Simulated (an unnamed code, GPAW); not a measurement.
# WS2 (model structure) sheet: optical absorption, part 2 of 2

Wanted: the polarisability per area and the absorbance of a WS2 (model structure) sheet. The cell was made here by substitution or stacking, whether or not such a phase is known. The cell is first relaxed with the unnamed code.

GPAW 26.7.0; DFT, PBE, plane-wave PAW (GPAW data sets), scalar-relativistic, RPA, optical limit.

So far: Starting point; Relaxation.

### 3. Ground state

The self-consistent density comes first; it also tells whether there is a gap, which decides the occupations and the need for a Drude term.

This step: DFT, PBE, plane-wave PAW (GPAW data sets), scalar-relativistic, ground state (GPAW 26.7.0).

The cell differs from the one that the last finished run ended in (c 30.036 → 19.057 Å).

File gs.py:

```python
from ase import Atoms
from ase.dft.bandgap import bandgap
from gpaw import GPAW, PW, FermiDirac

atoms = Atoms(['W', 'S', 'S'],
              cell=[[3.21241886, 0.00000000, 0.00000000],
                    [1.60620943, 2.78203634, 0.00000000],
                    [0.00000000, 0.00000000, 19.05749833]],
              scaled_positions=[[0.33333333, 0.33333333, 0.50000000],
                                [1.00000000, 1.00000000, 0.41731815],
                                [0.66666667, 0.66666667, 0.58268185]],
              pbc=[True, True, False])
atoms.calc = GPAW(mode=PW(500), xc='PBE', kpts={'size': (8, 8, 1), 'gamma': True},
                  occupations=FermiDirac(0.05), maxiter=150, txt='gs.txt')
print('energy (eV)', atoms.get_potential_energy())
print('Fermi level (eV)', atoms.calc.get_fermi_level())
print('valence electrons', atoms.calc.get_number_of_electrons())
print('gap (eV)', bandgap(atoms.calc, output=None)[0])
print('direct gap (eV)', bandgap(atoms.calc, direct=True, output=None)[0])
atoms.calc.write('gs.gpw')
```

Run with:

```console
> OMP_NUM_THREADS=1 python gs.py
```

Numbers of over 12 decimals in the logs are rounded to 6 here.

Log:

```text
__  _  _
 | _ |_)|_||  |
 |__||  | ||/\| - 26.7.0

Versions:
  Python: 3.12.14
  ASE:    3.29.0
  Numpy:  2.5.5
  Scipy:  1.18.1
  Libxc:  7.0.0

Input parameters:
  mode=PW(ecut=500.0),
  kpts=MonkhorstPack(size=(8, 8, 1), gamma=True),
  maxiter=150,
  occupations=Occupations(name='fermi-dirac', width=0.05, fixmagmom=False),
  xc=XC(name='PBE')

Diagonalizing LCAO Hamiltonian
Converting LCAO to pw mode

            S

       W
                 S

Atoms  # Å, Bohr magnetons
|   | symbol |        x |        y |         z |    initial magnetic moments |
| 0 |      W | 1.606209 | 0.927345 |  9.528749 | ( 0.0000,  0.0000,  0.0000) |
| 1 |      S | 4.818628 | 2.782036 |  7.953040 | ( 0.0000,  0.0000,  0.0000) |
| 2 |      S | 3.212419 | 1.854691 | 11.104458 | ( 0.0000,  0.0000,  0.0000) |

Unit cell  # Å
| periodic |        x |        y |         z |   lengths |    angles |
|      yes | 3.212419 | 0.000000 |  0.000000 |  3.212419 | 90.000000 |
|      yes | 1.606209 | 2.782036 |  0.000000 |  3.212419 | 90.000000 |
|       no | 0.000000 | 0.000000 | 19.057498 | 19.057498 | 60.000000 |

Number of symmetries: 6
Symmetry operations  # r_c * U_cc + t_c -> r_c
|   | kind |            matrix            |
| 0 |  E   |  1, 0, 0,  0, 1, 0,  0, 0, 1 |
| 1 |  σ   |  1,-1, 0,  0,-1, 0,  0, 0, 1 |
| 2 |  σ   |  0, 1, 0,  1, 0, 0,  0, 0, 1 |
| 3 |  C3  |  0,-1, 0,  1,-1, 0,  0, 0, 1 |
| 4 |  C3  | -1, 1, 0, -1, 0, 0,  0, 0, 1 |
| 5 |  σ   | -1, 0, 0, -1, 1, 0,  0, 0, 1 |

BZ-sampling:
  Number of BZ points: 64
  Number of IBZ points: 10

  Monkhorst-Pack size: [8, 8, 1]
  Monkhorst-Pack shift: [0.0625, 0.0625, 0.0]

K-points  # in reciprocal-cell coordinates
|   |                                coordinates |     weight |
| 0 | (  0.00000000,   0.00000000,   0.00000000) | 0.01562500 |
| 1 | (  0.12500000,   0.12500000,   0.00000000) | 0.09375000 |
| 2 | (  0.25000000,   0.12500000,   0.00000000) | 0.09375000 |
| 3 | (  0.25000000,   0.25000000,   0.00000000) | 0.09375000 |
| 4 | (  0.37500000,  -0.25000000,   0.00000000) | 0.09375000 |
| 5 | (  0.37500000,   0.25000000,   0.00000000) | 0.18750000 |
| 6 | (  0.37500000,   0.37500000,   0.00000000) | 0.09375000 |
| 7 | (  0.50000000,   0.25000000,   0.00000000) | 0.09375000 |
| 8 | (  0.50000000,   0.37500000,   0.00000000) | 0.18750000 |
| 9 | (  0.50000000,   0.50000000,   0.00000000) | 0.04687500 |

Plane wave coefficients: 4344
Cutoff: 500.0 eV

Spin-components: 1 (collinear spins)
Bands:           20
Projectors:      16
Spin-degeneracy: 2
Datatype:        complex128

Parallelization:
  kpt:    1
  domain: 1
  band:   1

Density:
  Valence electrons: 26.0
  Components: 1
  Grid points: [ 18  18 100]
  Charge: 0.0  # |e|

Potential:
  Grid points: [ 18  18 100]

species:
  W:
    name:    Tungsten
    id:
    Z:       74.0
    valence: 14
    core:    60
    charge:  0.0  # [|e|]
    compensation charges:
      type: gauss
      rc: 0.40  # [Å]
      lmax: 2
    cutoffs:
      filter: 2.36  # [Å]
      core: 3.02  # [Å]
    projectors
    | kind |    occ | energy [eV] | rcut [Å] |
    |   5s |  2.000 |     -78.830 |    1.344 |
    |   6s |  2.000 |      -5.697 |    1.344 |
    |   5p |  6.000 |     -43.233 |    1.355 |
    |   6p |  0.000 |      -1.367 |    1.355 |
    |   5d |  4.000 |      -4.494 |    1.228 |
    |    d |        |      22.717 |    1.228 |

    Using partial waves for W as LCAO basis

  S:
    name:    Sulfur
    id:
    Z:       16.0
    valence: 6
    core:    10
    charge:  0.0  # [|e|]
    compensation charges:
      type: gauss
      rc: 0.24  # [Å]
      lmax: 2
    cutoffs:
      filter: 1.77  # [Å]
      core: 1.66  # [Å]
    projectors
    | kind |    occ | energy [eV] | rcut [Å] |
    |   3s |  2.000 |     -17.254 |    0.974 |
    |   3p |  4.000 |      -7.008 |    0.979 |
    |    s |        |       9.957 |    0.974 |
    |    p |        |      20.203 |    0.979 |
    |    d |        |       0.000 |    0.900 |

    Using partial waves for S as LCAO basis

Reference energy: -460486.911450  # eV

eigensolver:
  PPCG
  Converge bands: occupied
  niter=2

density mixing:
  MSR1-Mixer
  Pratt-step length: 0.05
  Maximum mixing coefficient: 0.75
  Old densities: 10
  SVD Regularization: 0.005
  Good broyden scale: 1.0
  Trust region scale: 1.0
  Backstep threshold: 4.0
  History deletion threshold: 6.0
  Fourier metric: weight=20.0, sigma=0.015

occupation numbers:
  Fermi-Dirac:
    width: 0.0500  # eV

poisson solver:
  ecut: 4000.0  # eV

xc functional:
  name: PBE with 2 nearest neighbor stencil

convergence criteria:
- Maximum [total energy] change in last 3 cyles: 0.0005 eV / valence electron
- Maximum integral of absolute [dens]ity change: 0.0001 electrons / valence electron
- Maximum integral of absolute [eigenst]ate change: 4e-08 eV^2 / valence electron
maximum number of iterations: 150

SCF iterations
|iter     |      energy | eigst |  dens |
|iter:   1||  -21.706604 | +0.20 |       |
|iter:   2||  -21.649093 | -1.38 | -1.17 |
|iter:   3||  -21.378751 | -1.50 | -1.22 |
|iter:   4||  -21.346872 | -2.00 | -1.55 |
|iter:   5||  -21.345484 | -2.82 | -1.87 |
|iter:   6||  -21.344094c| -3.21 | -2.11 |
|iter:   7||  -21.344099c| -4.16 | -3.02 |
|iter:   8||  -21.344103c| -4.65 | -3.62 |
|iter:   9||  -21.344102c| -5.16 | -4.27c|
|iter:  10||  -21.344102c| -5.52 | -4.97c|
|iter:  11||  -21.344102c| -5.94 | -5.29c|
|iter:  12||  -21.344102c| -6.29 | -5.21c|
|iter:  13||  -21.344102c| -6.70 | -6.09c|
|iter:  14||  -21.344102c| -7.06 | -6.38c|
|iter:  15||  -21.344102c| -7.46c| -6.89c|

Converged in 15 steps
Energy contributions relative to reference atoms: (reference = -460486.911450)

Energy contributions:
  Kinetic:          13.190272
  Coulomb:         -15.492056
  Zero:              0.125825
  External:          0.000000
  Xc:              -19.159090
  Entropy:          -0.018107
  Spinorbit:         0.000000
  ----------------------------
  Free energy:     -21.353156
  Extrapolated:    -21.344102

dipole moment: (-16.992625, -9.810697, 0.000022)  # |e|*Ang

Fermi level: -0.477
Eigenvalues  # (at kpt = [0.000, 0.000, 0.000])
| band index |      eig [eV] | occ [0-2] |
|          0 |       -75.307 |     2.000 |
|        ... |               |           |
|          7 |        -4.681 |     2.000 |
|          8 |        -4.681 |     2.000 |
|          9 |        -3.729 |     2.000 |
|         10 |        -1.357 |     2.000 |
|         11 |        -1.326 |     2.000 |
|         12 |        -1.326 |     2.000 |
|         13 |        -1.092 |     2.000 |
|         14 |        -1.092 |     2.000 |
|         15 |         2.864 |     0.000 |
|         16 |         2.864 |     0.000 |
|         17 |         3.731 |     0.000 |
|         18 |         3.953 |     0.000 |
|         19 |         4.688 |     0.000 |

No gap
No difference between direct/indirect transitions
vacuum-level: 4.370  # V

--- standard output ---
energy (eV) -21.344102
Fermi level (eV) -0.476837
valence electrons 26.0
gap (eV) 0.0
direct gap (eV) 0.0
```

This step gave:

| Property | Result |
| --- | --- |
| energy | -21.34 eV |
| Fermi energy | -0.4768 eV |
| electrons | 26 |

There are states at the Fermi level within the smearing, so the occupations stay smeared and the carriers get a Drude term.

### 4. Bands for the response

At the fixed density, many empty bands are solved on the mesh of the response, since the spectrum sums over them.

This step: DFT, PBE, plane-wave PAW (GPAW data sets), scalar-relativistic, bands at fixed density (GPAW 26.7.0).

File nscf.py:

```python
from ase.dft.bandgap import bandgap
from gpaw import GPAW, FermiDirac

calc = GPAW('gs.gpw').fixed_density(kpts={'size': (24, 24, 1), 'gamma': True}, nbands=52, convergence={'bands': 46},
                                    occupations=FermiDirac(0.05), txt='nscf.txt')
print('gap (eV)', bandgap(calc, output=None)[0])
print('direct gap (eV)', bandgap(calc, direct=True, output=None)[0])
print('top band over the Fermi level (eV)', min(calc.get_eigenvalues(kpt=k)[45] for k in range(len(calc.get_ibz_k_points()))) - calc.get_fermi_level())
calc.write('full.gpw', mode='all')
```

Run with:

```console
> OMP_NUM_THREADS=1 python nscf.py
```

Log:

```text
Diagonalizing LCAO Hamiltonian
Converting LCAO to pw mode
convergence criteria:
- Maximum integral of absolute [eigenst]ate change: 4e-08 eV^2 / valence electron
maximum number of iterations: 150

SCF iterations
|iter     |      energy | eigst |  dens |
|iter:   1||             | +3.44 |       |
|iter:   2||             | +2.03 |       |
|iter:   3||             | +1.06 |       |
|iter:   4||             | -0.01 |       |
|iter:   5||             | -1.00 |       |
|iter:   6||             | -1.87 |       |
|iter:   7||             | -2.64 |       |
|iter:   8||             | -3.35 |       |
|iter:   9||             | -4.02 |       |
|iter:  10||             | -4.64 |       |
|iter:  11||             | -5.21 |       |
|iter:  12||             | -5.67 |       |
|iter:  13||             | -6.03 |       |
|iter:  14||             | -6.35 |       |
|iter:  15||             | -6.62 |       |
|iter:  16||             | -6.90 |       |
|iter:  17||             | -7.07 |       |
|iter:  18||             | -7.23 |       |
|iter:  19||             | -7.41c|       |
SCF steps: 19
  __  _  _
 | _ |_)|_||  |
 |__||  | ||/\| - 26.7.0

Versions:
  Python: 3.12.14
  ASE:    3.29.0
  Numpy:  2.5.5
  Scipy:  1.18.1
  Libxc:  7.0.0

Input parameters:
  mode=PW(ecut=500.0),
  convergence={'bands': 46},
  gpts=array([ 18,  18, 100]),
  kpts=MonkhorstPack(size=(24, 24, 1), gamma=True),
  maxiter=150,
  nbands=52,
  occupations=Occupations(name='fermi-dirac', width=0.05, fixmagmom=False),
  parallel={},
  xc=XC(name='PBE')

--- standard output ---
gap (eV) 0.0
direct gap (eV) 0.0
top band over the Fermi level (eV) 17.462837
```

### 5. Dielectric function, RPA

Local fields let the induced charge screen the field inside the cell, which as a rule lowers ε, most along directions where the density is uneven.

This step: DFT, PBE, plane-wave PAW (GPAW data sets), scalar-relativistic, RPA, optical limit (GPAW 26.7.0).

File df.py:

```python
from gpaw.response.df import DielectricFunction

df = DielectricFunction('full.gpw', frequencies={'type': 'nonlinear', 'domega0': 0.03, 'omega2': 8},
                        ecut=50,
                        eta=0.1,
                        nbands=46,
                        truncation='2D',
                        rate=0.2,
                        txt='df.txt')
for direction in ['x', 'z']:
    df.get_polarizability(xc='RPA', direction=direction, filename=f'df_{direction}.csv')
```

Run with:

```console
> OMP_NUM_THREADS=1 python df.py
```

Log:

```text
Using integrator: PointIntegrator
NonLinearFrequencyDescriptor(from 0.000 to 98.221 eV, 539 points)
Nonperiodic BCs:  [False False  True]
Using integrator: PointIntegrator
NonLinearFrequencyDescriptor(from 0.000 to 98.221 eV, 539 points)
Nonperiodic BCs:  [False False  True]
Using integrator: PointIntegrator

Calculating chi0 body with:
    Ground state adapter containing:
    Number of spins: 1
    Number of kpoints: 576
    Number of irreducible kpoints: 61
    Number of completely occupied states: 12
    Number of partially occupied states: 15

    Linear response parametrization:
    q_c: [0.0, 0.0, 0.0]
    Number of frequency points: 539
    Planewave cutoff: 50.0
    Number of bands: 46
    Number of planewaves: 123
    Broadening (eta): 0.1

Integrating chi0 body.

Symmetries of q_c:
    Direct symmetries (Uq -> q): 6
    Indirect symmetries (TUq -> q): 6
In total 12 allowed symmetries.

61 groups of equivalent kpoints. 89.409722% reduction.

Integral kind: spectral function

Calculating chi0 optical extensions with:
    Ground state adapter containing:
    Number of spins: 1
    Number of kpoints: 576
    Number of irreducible kpoints: 61
    Number of completely occupied states: 12
    Number of partially occupied states: 15

    Linear response parametrization:
    Number of frequency points: 539
    Planewave cutoff: 50.0
    Number of bands: 46
    Number of planewaves: 123
    Broadening (eta): 0.1
Integrating chi0 head and wings.

Symmetries of q_c:
    Direct symmetries (Uq -> q): 6
    Indirect symmetries (TUq -> q): 6
In total 12 allowed symmetries.

61 groups of equivalent kpoints. 89.409722% reduction.

Integral kind: spectral function wings

Calculating drude chi0 with:
    Number of frequency points:539
    Plasma frequency decay rate: 0.2 eV

    Ground state adapter containing:
    Number of spins: 1
    Number of kpoints: 576
    Number of irreducible kpoints: 61
    Number of completely occupied states: 12
    Number of partially occupied states: 15

Symmetries of q_c:
    Direct symmetries (Uq -> q): 6
    Indirect symmetries (TUq -> q): 6
In total 12 allowed symmetries.

61 groups of equivalent kpoints. 89.409722% reduction.

Integral kind: intraband
Plasma frequency:
[[2.34+0.j 0.  +0.j 0.  +0.j]
 [0.  +0.j 2.34+0.j 0.  -0.j]
 [0.  +0.j 0.  -0.j 0.02+0.j]]
```

This step gave:

* strongest absorbance peak: 6.677 eV
* peak absorbance: 17.23 %

The absorbance of the free sheet, E ∥ x has structure finer than the step of the table below, so its rows give means over 0.5 eV, whole bins alone (the curve runs from 0.619 to 17.4 eV). Peaks (eV: height): 1.04: 11.2, 5.17: 16.0, 6.66: 17.2, 9.09: 12.3, 10.03: 10.9.

Absorbance of the free sheet, E ∥ x against photon energy; means over each step:

photon energy (eV), absorbance of the free sheet, E ∥ x (%) and a bar from the least value:
```
      1.0        9.6 ##############
      1.5        5.8 #####
      2.0        4.0 
      2.5        4.4 #
      3.0        4.7 ##
      3.5        5.7 ####
      4.0        5.5 ####
      4.5        8.1 ##########
      5.0       13.3 ########################
      5.5       13.6 ########################
      6.0       13.2 #######################
      6.5       15.8 ##############################
      7.0       15.1 ############################
      7.5       11.4 ###################
      8.0        8.0 ##########
      8.5        9.6 ##############
      9.0       11.5 ###################
      9.5       10.0 ###############
     10.0       10.5 #################
     10.5        9.6 ##############
     11.0        9.6 ##############
     11.5        9.2 #############
     12.0        7.4 #########
     12.5        6.7 #######
     13.0        7.5 #########
     13.5        7.1 ########
     14.0        6.7 #######
     14.5        6.7 #######
     15.0        6.9 #######
     15.5        7.0 ########
     16.0        6.7 #######
     16.5        5.3 ###
     17.0        4.3 #
```

The Im polarisability per area has structure finer than the step of the table below, so its rows give means over 0.5 eV, whole bins alone (the curve runs from 0.619 to 17.4 eV). Peaks (eV: height): E ∥ x 1.01: 19.4, 5.17: 5.83; E ∥ z 7.44: 0.102, 11.79: 0.130, 14.87: 0.204, 17.17: 0.287.

Im polarisability per area against photon energy; means over each step:

| photon energy (eV) | E ∥ x (Å) | E ∥ z (Å) |
| --- | --- | --- |
| 1.0 | 16.9 | 0.00300 |
| 1.5 | 6.75 | 0.00159 |
| 2.0 | 3.35 | 0.00151 |
| 2.5 | 2.94 | 0.00331 |
| 3.0 | 2.58 | 0.00835 |
| 3.5 | 2.70 | 0.00988 |
| 4.0 | 2.29 | 0.0111 |
| 4.5 | 3.10 | 0.0177 |
| 5.0 | 4.88 | 0.0189 |
| 5.5 | 4.52 | 0.0346 |
| 6.0 | 4.01 | 0.0334 |
| 6.5 | 4.59 | 0.0316 |
| 7.0 | 4.05 | 0.0429 |
| 7.5 | 2.71 | 0.0849 |
| 8.0 | 1.71 | 0.0525 |
| 8.5 | 1.97 | 0.0613 |
| 9.0 | 2.27 | 0.0670 |
| 9.5 | 1.85 | 0.0750 |
| 10.0 | 1.86 | 0.0609 |
| 10.5 | 1.60 | 0.0591 |
| 11.0 | 1.52 | 0.0626 |
| 11.5 | 1.40 | 0.0970 |
| 12.0 | 1.05 | 0.110 |
| 12.5 | 0.906 | 0.0964 |
| 13.0 | 0.983 | 0.101 |
| 13.5 | 0.893 | 0.133 |
| 14.0 | 0.802 | 0.172 |
| 14.5 | 0.776 | 0.176 |
| 15.0 | 0.773 | 0.199 |
| 15.5 | 0.770 | 0.170 |
| 16.0 | 0.703 | 0.179 |
| 16.5 | 0.538 | 0.190 |
| 17.0 | 0.421 | 0.258 |

Table of Re polarisability per area by photon energy:

| photon energy (eV) | E ∥ x (Å) | E ∥ z (Å) |
| --- | --- | --- |
| 1 | -2.16 | 0.374 |
| 2 | -1.72 | 0.380 |
| 3 | 1.32 | 0.388 |
| 4 | 1.79 | 0.394 |
| 5 | 2.99 | 0.402 |
| 6 | 0.611 | 0.405 |
| 7 | -1.65 | 0.439 |
| 8 | -1.26 | 0.406 |
| 9 | -0.669 | 0.430 |
| 10 | -0.892 | 0.425 |
| 11 | -0.934 | 0.462 |
| 12 | -1.18 | 0.457 |
| 13 | -0.754 | 0.509 |
| 14 | -0.794 | 0.523 |
| 15 | -0.699 | 0.505 |
| 16 | -0.880 | 0.549 |
| 17 | -0.762 | 0.616 |

### 6. What came out

```
strongest absorbance peak : 6.68 eV
peak absorbance           : 17.2 %
```

What this shows: At this level (PBE, RPA) the WS2 sheet is metallic or nearly so and absorbs 4.2 % of green light at normal incidence. In the base run the highest peak of the absorbance, the carriers’ rise at the lowest energies apart, is 17.2 % of normally incident light, at 6.68 eV (E ∥ x, up to 17 eV). The carriers' damping of 0.2 eV is typed, not computed; it shapes the response at the lowest energies. The run has no spin polarisation; magnetic order or correlation, untested here, could change the spectrum. Spin-orbit coupling is left out although heavy atoms are present. The sum runs over mesh points, so small or evenly spaced maxima can still be ripples of the mesh. The curves end at 17 eV, about where the summed bands run out. GPAW gives the polarisability directly, with the Coulomb interaction cut off across the sheet. In this version of GPAW the matrix elements of the optical limit are incomplete, which can lower ε − 1 by up to a tenth where first-row anions or d states rule, and shift it by more in d metals. GPAW's carrier term has the form −ωp²/(ω + i·rate)², which damps like twice the rate and fails at low energy, so the curves leave the lowest energies out.

[Machine, clock and banner lines and Python warnings are left out of the logs.]

[Logs are printed without paths, hosts, clocks, repeated set-up lines and the standing remarks that a program may print on its own settings, such as how far it seeks lower states.]

[Hosts, paths, dates, database ids (printed as entryN), source tags and the programs' standing remarks are cut or masked in the printed files.]
